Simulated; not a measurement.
# Meshes and cutoff for the phonons of CaS (Oldhamite, Fm-3m)

How do the frequencies of CaS (Oldhamite, Fm-3m) move with q mesh, k mesh and cutoff?

Calculated with an electronic-structure code; DFT PBE, scalar-relativistic, plane waves, PAW; PAW set soft_1.

The database entry behind the starting cell differs from later determinations by our own check (0.1 to 0.3 % short, probably kX units), so it need not match the best structure at ambient conditions.

## Step 1: Set-up

It takes space group Fm-3m (No. 225, cubic). The conventional cell has a = 5.712 Å, b = 5.712 Å, c = 5.712 Å, α = 90.00°, β = 90.00°, γ = 90.00°. Nearest to Ca lie 6 S at 2.86 Å. S has 6 Ca at 2.86 Å nearest. Farther neighbours and most contacts between anions are not listed.

## Step 2: Tight relaxation

Phonons need a cell at rest on their own settings, so the relaxation is repeated with tight tolerances on forces and stress, using the mesh and the filling of the phonon run that follows.

The input, input.yaml:

```yaml
crystal:
  lattice:
    - [0.0, 2.8559400276, 2.8559400276]
    - [2.8559400276, 0.0, 2.8559400276]
    - [2.8559400276, 2.8559400276, 0.0]
  atoms:
    - { symbol: Ca, position: [0.0, 0.0, 0.0] }
    - { symbol: S, position: [0.5, 0.5, 0.5] }
kpoints:
  mp_grid: { grid: [8, 8, 8] }
hamiltonian:
  xc: pbe
  pseudopotentials: { kind: paw, paw: { folder: soft_1 } }
scf:
  occupations: { method: fixed }
output:
  forces: true
  stress: true
  eigenvalues: true
relax:
  adjacent_minimum: "off"
  f_tol: 0.001
  max_steps: 60
  cell: { stress_tol: 0.01 }
```

Run with:

```sh
$ dft run input.yaml --threads 4 --pin off --max-ram 10240MiB --backend cpu --events-out ev --progress --plain --runs-dir out
```

Numbers of over 12 decimals in the logs are rounded to 6 here.

What it wrote:

```text
Engine: dft, aarch64-unknown-linux-gnu
Pseudopotentials: kind: paw
Pseudopotential: Ca, paw, valence charge 10, recommended cutoff 420 eV (normal), soft_1/Ca.paw
Pseudopotential: S, paw, valence charge 6, recommended cutoff 420 eV (normal), soft_1/S.paw
Functional definition: PBE
  parameter kappa = 0.804
  parameter beta = 0.066725
  exchange = pbe_x(kappa = kappa, mu = beta*pi^2/3)
[...]
--- Relaxed structure (1 steps of the walk, 1 accepted, 1 SCFs on fresh bases) ---
  F+E_penalty+E_count = -2723.26411942 eV   max|allowed force component| = 1.486e-29 eV/Å   (the final SCF, on the basis selected at the relaxed cell)
  cell:  # Å, volume = 46.5883 Å³
    - [0.0, 2.8559400276, 2.8559400276]
    - [2.8559400276, 0.0, 2.8559400276]
    - [2.8559400276, 2.8559400276, 0.0]
  atoms:
    - { symbol: Ca, position: [0.0, 0.0, 0.0] }
    - { symbol: S, position: [0.500000, 0.500000, 0.500000] }
[key lines of the parts left out:]
SCF converged after 6 iterations
Free energy (F): -2723.264119 eV
Fermi energy:    5.892362 eV
P = ⅓ Tr σ = -0.0082 GPa (-0.082 kbar)
```

It took 0.93 s on 4 threads of Arm Neoverse V1, shared host; peak memory 0.29 GiB.

Little changed from the start: no atom moved by 0.005 Å and no cell edge by 0.1 %.

Numbers from this step:

```yaml
pressure: -0.008183 GPa
gap_on_the_k_mesh: 2.381 eV
volume_per_atom: 23.29 Å³
direct_gap_on_mesh: 3.181 eV
```

The forces vanish by symmetry and the pressure is -0.008 GPa, within the tolerances set. The cell now holds 23.29 Å³/atom.

## Step 3: The dispersion

Stability and thermal properties need the whole zone. Linear response on a 4×4×4 q mesh gives force constants as far as a supercell of that size would, and the tensors from the zone-centre run are typed in so that the long-range dipole term is interpolated apart.

input.yaml, the sections that differ from step 2:

```yaml
output:
  eigenvalues: true
phonons:
  method: dfpt
  qmesh: [4, 4, 4]
  temperatures: { t_max: 1000, t_step: 50 }
  qpath:
    path:
      - [[0.0, 0.0, 0.0], [0.5, 0.0, 0.5], [0.625, 0.25, 0.625]]
      - [[0.375, 0.375, 0.75], [0.0, 0.0, 0.0], [0.5, 0.5, 0.5], [0.5, 0.25, 0.75], [0.5, 0.0, 0.5]]
    npoints: 10
  non_analytic_term:
    high_frequency_dielectric_tensor: [[4.9868, 0.0, 0.0], [0.0, 4.9868, 0.0], [0.0, 0.0, 4.9868]]
    born_effective_charges:
      - { species: Ca, tensor: [[2.365, 0.0, 0.0], [0.0, 2.365, 0.0], [0.0, 0.0, 2.365]] }
      - { species: S, tensor: [[-2.365, 0.0, 0.0], [0.0, -2.365, 0.0], [0.0, 0.0, -2.365]] }
    source: "zone-centre run at this cell"
# crystal, kpoints, hamiltonian, scf: as in step 2
# relax: removed
```

What it wrote:

```text
[...]
Crystal: 2 atoms, lattice volume = 46.588 Å³
Basis set: ecut = 420 eV, 941 PW (Γ), exchange–correlation on 54×54×54 points (8 copies of the dense FFT grid, shifted against one another)
Bands: 12, of which v1, the nominal top of the filled ones, is band 8 counted from 1 (7 counted from 0)
Symmetry: 48 space group operations
k-points: 29 of 512
[...]
SCF iter   1: F=—  HF=-2723.532223 eV  |F-HF|=—  |Δ(HF+E_count)|=         —  Δρ=3.57e-2  dr2=7.93e-1  ethr=3.10e-3  ⟨swp⟩=4.6  Hψ=2013  notcnv=0  defer=16
[...]
SCF iter   9: F=-2723.264119 eV  HF=-2723.264119 eV  |F-HF|=1.36e-12  |Δ(HF+E_count)|=  9.55e-11  Δρ=4.36e-8  dr2=9.48e-13  ethr=1.00e-12  ⟨swp⟩=9.4  Hψ=2511  notcnv=0
SCF 1 converged in 9 iterations: F = -2723.264119 eV  dr2 = 9.48e-13
[...]
NSCF: frozen V_eff on 29 k-points
[...]
DFPT response loops at q = (0, 0, 0) (fractional): preconditioner auto → none (the input reference at scf.mixing.eps_inf says where Resta's filter doesn't serve); β = 0.50; Broyden in place of MSR1
[...]
SCF converged after 9 iterations
Free energy (F): -2723.264119 eV
[...]
Internal energy: -2723.264119 eV  (E = F + TS)
E sigma→0 (E₀):  -2723.264119 eV
Fermi energy:    5.892362 eV
[...]
--- Band table (eV; the first three rows and the last of 29) ---
  k-point 0: bands = [... 4 lower, -5.3989, 5.8924, 5.8924, 5.8924, 9.9906, 10.0563, 10.0563, 10.0563]
  k-point 1: bands = [... 4 lower, -5.2941, 5.2392, 5.6724, 5.6724, 10.0422, 10.2811, 10.2811, 10.7650]
  k-point 2: bands = [... 4 lower, -5.0284, 4.0888, 5.2378, 5.2378, 10.1677, 10.8515, 10.8515, 12.0342]
  k-point 28: bands = [... 4 lower, -4.6749, 4.1293, 4.1293, 4.3645, 10.7058, 10.7058, 11.8554, 12.2725]
--- Phonons (Γ-DFPT): 2 representative perturbations + reference (Σ response iterations 7) ---
  ASR residual: 5.861e-5 → 0.000e0 eV/Å²; symmetrization residual: 1.260e-6 eV/Å²
  ASR residual per site (eV/Å²): 5.44e-5 5.86e-5
  Γ frequencies (cm⁻¹): 0.00 0.00 0.00 214.73 214.73 214.73
--- Phonons (arbitrary-q DFPT): 8 irreducible q on the 4×4×4 mesh ---
  q = [0.0000, 0.0000, 0.0000] (star 1, of the zone-centre solve; hermiticity 8.34e-7, symmetrization 9.97e-14): -0.00 0.00 0.00 214.73 214.73 214.73
  q = [0.0000, 0.0000, 0.2500] (star 8, 2 solved perturbations on 288 of 512 k-point pairs; hermiticity 8.52e-7, symmetrization 7.28e-13): 97.85 97.85 151.96 208.87 208.87 321.16
[...]
q = [0.0000, 0.2500, 0.2500] (star 6, 4 solved perturbations in 528 linear systems a pass and spin channel, the states on 164 of 512 k-point pairs; hermiticity 1.36e-6, symmetrization 2.19e-12): 88.93 88.93 172.19 219.82 219.82 276.15
[...]
sum rule: each row above includes the acoustic sum rule's correction from the zone centre's row sums; it moved no ω² by more than (0.71 cm⁻¹)²
  mesh force constants: q→R imaginary residual 3.27e-18; ASR residual 5.861e-5 → 0.000e0 eV/Å²; symmetrization residual 4.441e-15 eV/Å²
  interpolated dispersion: 63 rows × 6 modes
  density of states and harmonic sums: on the 20×20×20 q-mesh, interpolated from the force constants of a 4×4×4 supercell (with the dipole–dipole term of supplied tensors)
  largest difference from the sums on the solved wave vectors: F 1.09e-2 eV, S 1.50e-5 and C_V 3.99e-6 eV/K
  zero-point energy: 0.071337 eV/cell   skipped modes (ω ≤ 0): 3   left out of the sums: 6.25e-5 of the cell's modes: C_V's classical limit lies that fraction below 3 k_B per atom; for a crystal, a wire or a layer, F and S can be off by more, and a phonons.interpolated_qmesh denser along its periods is the remedy for the sampling
```

The job ended after 65 s (4 threads; peak memory 0.88 GiB; 4.2 min of CPU time).

In the SCF lines HF is the Harris–Foulkes energy and dr2 the Hartree energy of the density residual, in eV; the loop may stop once dr2 is under the threshold and the program's other checks hold. Hψ counts applications of the Hamiltonian.

Numbers from this step:

```yaml
sum_rule_residual_before_enforcement: 5.86e-5 eV/Å²
lowest_frequency_on_the_path: 0 cm⁻¹
point_group: m-3m
highest_frequency_on_the_path_or_at_a_solved_wavevector: 335.6 cm⁻¹
mean_frequency: 191.8 cm⁻¹
debye_temperature_second_moment: 370 K
logarithmic_mean_frequency: 183.2 cm⁻¹
highest_optical_mode_at_the_zone_centre_no_lo_to_term: 214.7 cm⁻¹
lowest_optical_zone_centre_mode: 214.7 cm⁻¹
lowest_mode_on_the_q_mesh_acoustic_modes_at_gamma_apart: 88.93 cm⁻¹
zero_point_energy_per_atom: 35.67 meV
heat_capacity_at_300_k: 23.15 J/(mol atoms K)
vibrational_entropy_at_300_k: 29.10 J/(mol atoms K)
```

Frequencies (cm⁻¹) solved at each irreducible wavevector; negative means imaginary. Frequencies by wavevector, by row:

| q in reciprocal lattice units | star | mode 1 | mode 2 | mode 3 | mode 4 | mode 5 | mode 6 |
| --- | --- | --- | --- | --- | --- | --- | --- |
| 0 0 0 | 1 | 0 | 0 | 0 | 214.7 | 214.7 | 214.7 |
| 0 0 0.25 | 8 | 97.8 | 97.8 | 152 | 208.9 | 208.9 | 321.2 |
| 0 0 -0.5 | 4 | 154 | 154 | 188.8 | 188.8 | 260.1 | 269.3 |
| 0 0.25 0.25 | 6 | 88.9 | 88.9 | 172.2 | 219.8 | 219.8 | 276.1 |
| 0 0.25 -0.5 | 24 | 133.7 | 157.4 | 194.3 | 209.7 | 226.5 | 254.8 |
| 0 0.25 -0.25 | 12 | 132.1 | 149.6 | 191.9 | 210.4 | 227.7 | 269.1 |
| 0 -0.5 -0.5 | 3 | 119.5 | 119.5 | 179.2 | 223.2 | 223.2 | 242.8 |
| 0.25 -0.5 -0.25 | 6 | 157.2 | 157.2 | 187.1 | 215 | 233.9 | 233.9 |

Interpolated from a 4×4×4 q mesh, with the LO-TO term (at Γ the limit along the path; where Γ stands inside the path, tables give the limit on arrival). The phonon branches at the labelled points (cm⁻¹):

| point | branch 1 | branch 2 | branch 3 | branch 4 | branch 5 | branch 6 |
| --- | --- | --- | --- | --- | --- | --- |
| Γ | 0 | 0 | 0 | 215 | 215 | 336 |
| halfway | 89 | 89 | 172 | 220 | 220 | 276 |
| X | 120 | 120 | 179 | 223 | 223 | 243 |
| halfway | 125 | 139 | 177 | 220 | 230 | 241 |
| U | 140 | 169 | 180 | 210 | 237 | 240 |
| jump to K | 140 | 169 | 180 | 210 | 237 | 240 |
| halfway | 106 | 123 | 174 | 199 | 224 | 299 |
| Γ | 0 | 0 | 0 | 215 | 215 | 336 |
| halfway | 98 | 98 | 152 | 209 | 209 | 321 |
| L | 154 | 154 | 189 | 189 | 260 | 269 |
| halfway | 153 | 156 | 199 | 207 | 238 | 251 |
| W | 157 | 157 | 187 | 215 | 234 | 234 |
| halfway | 133 | 150 | 174 | 224 | 227 | 240 |
| X | 120 | 120 | 179 | 223 | 223 | 243 |

The phonon branches as a text plot (rows in cm⁻¹):

```
    329 |***                      **********
    315 |   *                    *          **
    301 |    **                 *             **
    287 |                      *                *
    273 |      *                                 **
    259 |       *            **                  *****
    245 |        ************                   *    ****   *****
    231 |             *** *******              *      **********
    217 |****************** ***  ***********             ***** **
    203 |        *         *   *****        ****    *****
    189 |       * ***       ****                *****    ***
    175 |      *     ******     *            *              *****
    161 |               *  **                    *********** *
    147 |    **           ****** *          *  **  *****   ** *
    133 |              ***   **               *              **
    119 |   *     ******       ** **       * *                 **
    105 |       **              **          *
     91 |      *                 *        *
     77 |  * **                   ***      *
     63 |   *                     **     **
     49 |  *                        *    *
     35 | *                          *  *
     21 | *                          *  *
      7 |*                            **
         Γ           X  U|K            Γ         L        W     X
```

Symmetry leaves 8 wavevectors to solve. The lowest mode among them, the acoustic zeros apart, lies at q = (0, 0.25, 0.25) and is real, 88.9 cm⁻¹.

## Step 4: Another q mesh, q mesh 2×2×2

The q mesh is changed to 2×2×2, to see how far the force constants must reach.

Edit input.yaml of step 3 so:

```diff
@@ -19,3 +19,3 @@
   method: dfpt
-  qmesh: [4, 4, 4]
+  qmesh: [2, 2, 2]
   temperatures: { t_max: 1000, t_step: 50 }
```

What it wrote:

```text
[...]
Crystal: 2 atoms, lattice volume = 46.588 Å³
Basis set: ecut = 420 eV, 941 PW (Γ), exchange–correlation on 54×54×54 points (8 copies of the dense FFT grid, shifted against one another)
Bands: 12, of which v1, the nominal top of the filled ones, is band 8 counted from 1 (7 counted from 0)
Symmetry: 48 space group operations
k-points: 29 of 512
[...]
SCF iter   1: F=—  HF=-2723.532223 eV  |F-HF|=—  |Δ(HF+E_count)|=         —  Δρ=3.57e-2  dr2=7.93e-1  ethr=3.10e-3  ⟨swp⟩=4.6  Hψ=2013  notcnv=0  defer=16
[...]
SCF iter   9: F=-2723.264119 eV  HF=-2723.264119 eV  |F-HF|=1.36e-12  |Δ(HF+E_count)|=  9.55e-11  Δρ=4.36e-8  dr2=9.48e-13  ethr=1.00e-12  ⟨swp⟩=9.4  Hψ=2511  notcnv=0
SCF 1 converged in 9 iterations: F = -2723.264119 eV  dr2 = 9.48e-13
[...]
SCF converged after 9 iterations
Free energy (F): -2723.264119 eV
[...]
Internal energy: -2723.264119 eV  (E = F + TS)
E sigma→0 (E₀):  -2723.264119 eV
Fermi energy:    5.892362 eV
[...]
--- Band table (eV; the first three rows and the last of 29) ---
  k-point 0: bands = [... 4 lower, -5.3989, 5.8924, 5.8924, 5.8924, 9.9906, 10.0563, 10.0563, 10.0563]
  k-point 1: bands = [... 4 lower, -5.2941, 5.2392, 5.6724, 5.6724, 10.0422, 10.2811, 10.2811, 10.7650]
  k-point 2: bands = [... 4 lower, -5.0284, 4.0888, 5.2378, 5.2378, 10.1677, 10.8515, 10.8515, 12.0342]
  k-point 28: bands = [... 4 lower, -4.6749, 4.1293, 4.1293, 4.3645, 10.7058, 10.7058, 11.8554, 12.2725]
[...]
ASR residual: 5.861e-5 → 0.000e0 eV/Å²; symmetrization residual: 1.260e-6 eV/Å²
  ASR residual per site (eV/Å²): 5.44e-5 5.86e-5
  Γ frequencies (cm⁻¹): 0.00 0.00 0.00 214.73 214.73 214.73
--- Phonons (arbitrary-q DFPT): 3 irreducible q on the 2×2×2 mesh ---
[...]
interpolated dispersion: 63 rows × 6 modes
[...]
```

It took 11 s on 4 threads; peak memory 0.51 GiB; 42 s of CPU time.

This step gave:

- mean frequency: 191.7 cm⁻¹
- Debye temperature (second moment): 369 K
- logarithmic mean frequency: 183.5 cm⁻¹
- lowest mode on the q mesh (acoustic modes at Γ apart): 119.5 cm⁻¹
- zero-point energy per atom: 35.65 meV
- heat capacity at 300 K: 23.16 J/(mol atoms K)
- vibrational entropy at 300 K: 29.05 J/(mol atoms K)

Frequencies (cm⁻¹) solved at each irreducible wavevector; negative means imaginary. Frequencies by wavevector, by row:

| q in reciprocal lattice units | star | mode 1 | mode 2 | mode 3 | mode 4 | mode 5 | mode 6 |
| --- | --- | --- | --- | --- | --- | --- | --- |
| 0 0 0 | 1 | 0 | 0 | 0 | 214.7 | 214.7 | 214.7 |
| 0 0 -0.5 | 4 | 154 | 154 | 188.8 | 188.8 | 260.1 | 269.3 |
| 0 -0.5 -0.5 | 3 | 119.5 | 119.5 | 179.2 | 223.2 | 223.2 | 242.8 |

Interpolated from a 2×2×2 q mesh, rough between the solved points, with the LO-TO term (at Γ the limit along the path; where Γ stands inside the path, tables give the limit on arrival). Phonon branches along the path, in cm⁻¹:

| point | branch 1 | branch 2 | branch 3 | branch 4 | branch 5 | branch 6 |
| --- | --- | --- | --- | --- | --- | --- |
| Γ | 0 | 0 | 0 | 215 | 215 | 336 |
| halfway | 98 | 98 | 173 | 224 | 224 | 278 |
| X | 120 | 120 | 179 | 223 | 223 | 243 |
| halfway | 122 | 139 | 177 | 220 | 226 | 242 |
| U | 128 | 170 | 181 | 211 | 229 | 241 |
| jump to K | 128 | 170 | 181 | 211 | 229 | 241 |
| halfway | 114 | 125 | 176 | 189 | 229 | 298 |
| Γ | 0 | 0 | 0 | 215 | 215 | 336 |
| halfway | 103 | 103 | 156 | 205 | 205 | 320 |
| L | 154 | 154 | 189 | 189 | 260 | 269 |
| halfway | 144 | 154 | 202 | 206 | 243 | 244 |
| W | 158 | 158 | 178 | 201 | 237 | 237 |
| halfway | 133 | 145 | 174 | 217 | 228 | 241 |
| X | 120 | 120 | 179 | 223 | 223 | 243 |

The phonon branches as a text plot (rows in cm⁻¹):

```
    329 |***                      **********
    315 |   *                    *          **
    301 |    **                 *             *
    287 |                      *               **
    273 |      *                                 **
    259 |       *            **                  ****
    245 |        ************                   *    ***   ******
    231 |      *****   ***********             *       *********
    217 |******     ******* ***   *********                 *****
    203 |        ***       *   * ****      ****     ********
    189 |       *   *       *****            * ******    *
    175 |      *     ******     *                         *******
    161 |               *  **               *    ***  *******
    147 |    **             ***  *             ** *******  ***
    133 |              * ***   *           *  *              **
    119 |   *    ********       * **         *                 **
    105 |      **                *          *
     91 |    **                  *        **
     77 |  *                      ***
     63 |   *                            **
     49 |  *                        *    *
     35 | *                          *  *
     21 | *                          *  *
      7 |*                            **
         Γ           X  U|K            Γ         L        W     X
```

The mean frequency is 191.7 cm⁻¹, -0.1 cm⁻¹ against the base run.

On this path the spectrum ends at 336 cm⁻¹ (at Γ). No branch goes imaginary on this path.

## Step 5: Another q mesh, k-mesh 9×9×9, q mesh 3×3×3

The q mesh is changed to 3×3×3, to see how far the force constants must reach; the k mesh is 9×9×9, against 8×8×8 in the base run, so that the q mesh divides it.

Edit input.yaml of step 4 so:

```diff
@@ -9,3 +9,3 @@
 kpoints:
-  mp_grid: { grid: [8, 8, 8] }
+  mp_grid: { grid: [9, 9, 9] }
 hamiltonian:
@@ -19,3 +19,3 @@
   method: dfpt
-  qmesh: [2, 2, 2]
+  qmesh: [3, 3, 3]
   temperatures: { t_max: 1000, t_step: 50 }
```

What it wrote:

```text
[...]
Crystal: 2 atoms, lattice volume = 46.588 Å³
Basis set: ecut = 420 eV, 941 PW (Γ), exchange–correlation on 54×54×54 points (8 copies of the dense FFT grid, shifted against one another)
Bands: 12, of which v1, the nominal top of the filled ones, is band 8 counted from 1 (7 counted from 0)
Symmetry: 48 space group operations
k-points: 35 of 729
[...]
k-point 34: bands = [... 4 lower, -4.6767, 3.8801, 4.2655, 4.4960, 10.3458, 11.1075, 11.8914, 12.4029]
[...]
ASR residual: 5.854e-5 → 0.000e0 eV/Å²; symmetrization residual: 1.454e-6 eV/Å²
  ASR residual per site (eV/Å²): 5.28e-5 5.85e-5
  Γ frequencies (cm⁻¹): 0.00 0.00 0.00 214.75 214.75 214.75
--- Phonons (arbitrary-q DFPT): 4 irreducible q on the 3×3×3 mesh ---
[...]
interpolated dispersion: 63 rows × 6 modes
[...]
[key lines of the parts left out:]
SCF converged after 9 iterations
Free energy (F): -2723.264144 eV
Fermi energy:    5.892319 eV
```

Run time: 40 s. Hardware: 4 threads; peak memory 0.79 GiB; 2.5 min of CPU time.

The mean frequency is 191.6 cm⁻¹, -0.2 cm⁻¹ against the base run, whose k mesh differs too.

## Step 6: Another q mesh, k-mesh 12×12×12, q mesh 6×6×6

The q mesh is changed to 6×6×6, to see how far the force constants must reach; the k mesh is 12×12×12, against 8×8×8 in the base run, so that the q mesh divides it.

Edit input.yaml of step 5 so:

```diff
@@ -9,3 +9,3 @@
 kpoints:
-  mp_grid: { grid: [9, 9, 9] }
+  mp_grid: { grid: [12, 12, 12] }
 hamiltonian:
@@ -19,3 +19,3 @@
   method: dfpt
-  qmesh: [3, 3, 3]
+  qmesh: [6, 6, 6]
   temperatures: { t_max: 1000, t_step: 50 }
```

What it wrote:

```text
[...]
Crystal: 2 atoms, lattice volume = 46.588 Å³
Basis set: ecut = 420 eV, 941 PW (Γ), exchange–correlation on 54×54×54 points (8 copies of the dense FFT grid, shifted against one another)
Bands: 12, of which v1, the nominal top of the filled ones, is band 8 counted from 1 (7 counted from 0)
Symmetry: 48 space group operations
k-points: 72 of 1728
[...]
k-point 71: bands = [... 4 lower, -4.6750, 4.1293, 4.1293, 4.3645, 10.7058, 10.7058, 11.8554, 12.2725]
[...]
ASR residual: 5.232e-5 → 0.000e0 eV/Å²; symmetrization residual: 1.406e-6 eV/Å²
  ASR residual per site (eV/Å²): 5.23e-5 4.65e-5
  Γ frequencies (cm⁻¹): 0.00 0.00 0.00 214.75 214.75 214.75
--- Phonons (arbitrary-q DFPT): 16 irreducible q on the 6×6×6 mesh ---
[...]
interpolated dispersion: 63 rows × 6 modes
[...]
[key lines of the parts left out:]
SCF converged after 9 iterations
Free energy (F): -2723.264151 eV
Fermi energy:    5.892301 eV
```

Elapsed: 10 min, on 4 threads; peak memory 2.2 GiB.

The mean frequency is 191.8 cm⁻¹, +0.0 cm⁻¹ against the base run, whose k mesh differs too.

(Continued in part 2 of 3.)

[Logs are printed without paths, hosts, clocks, repeated set-up lines and the standing remarks that a program may print on its own settings, such as how far it seeks lower states.]

[Hosts, paths, dates, database ids (printed as entryN), source tags and the programs' standing remarks are cut or masked in the printed files.]
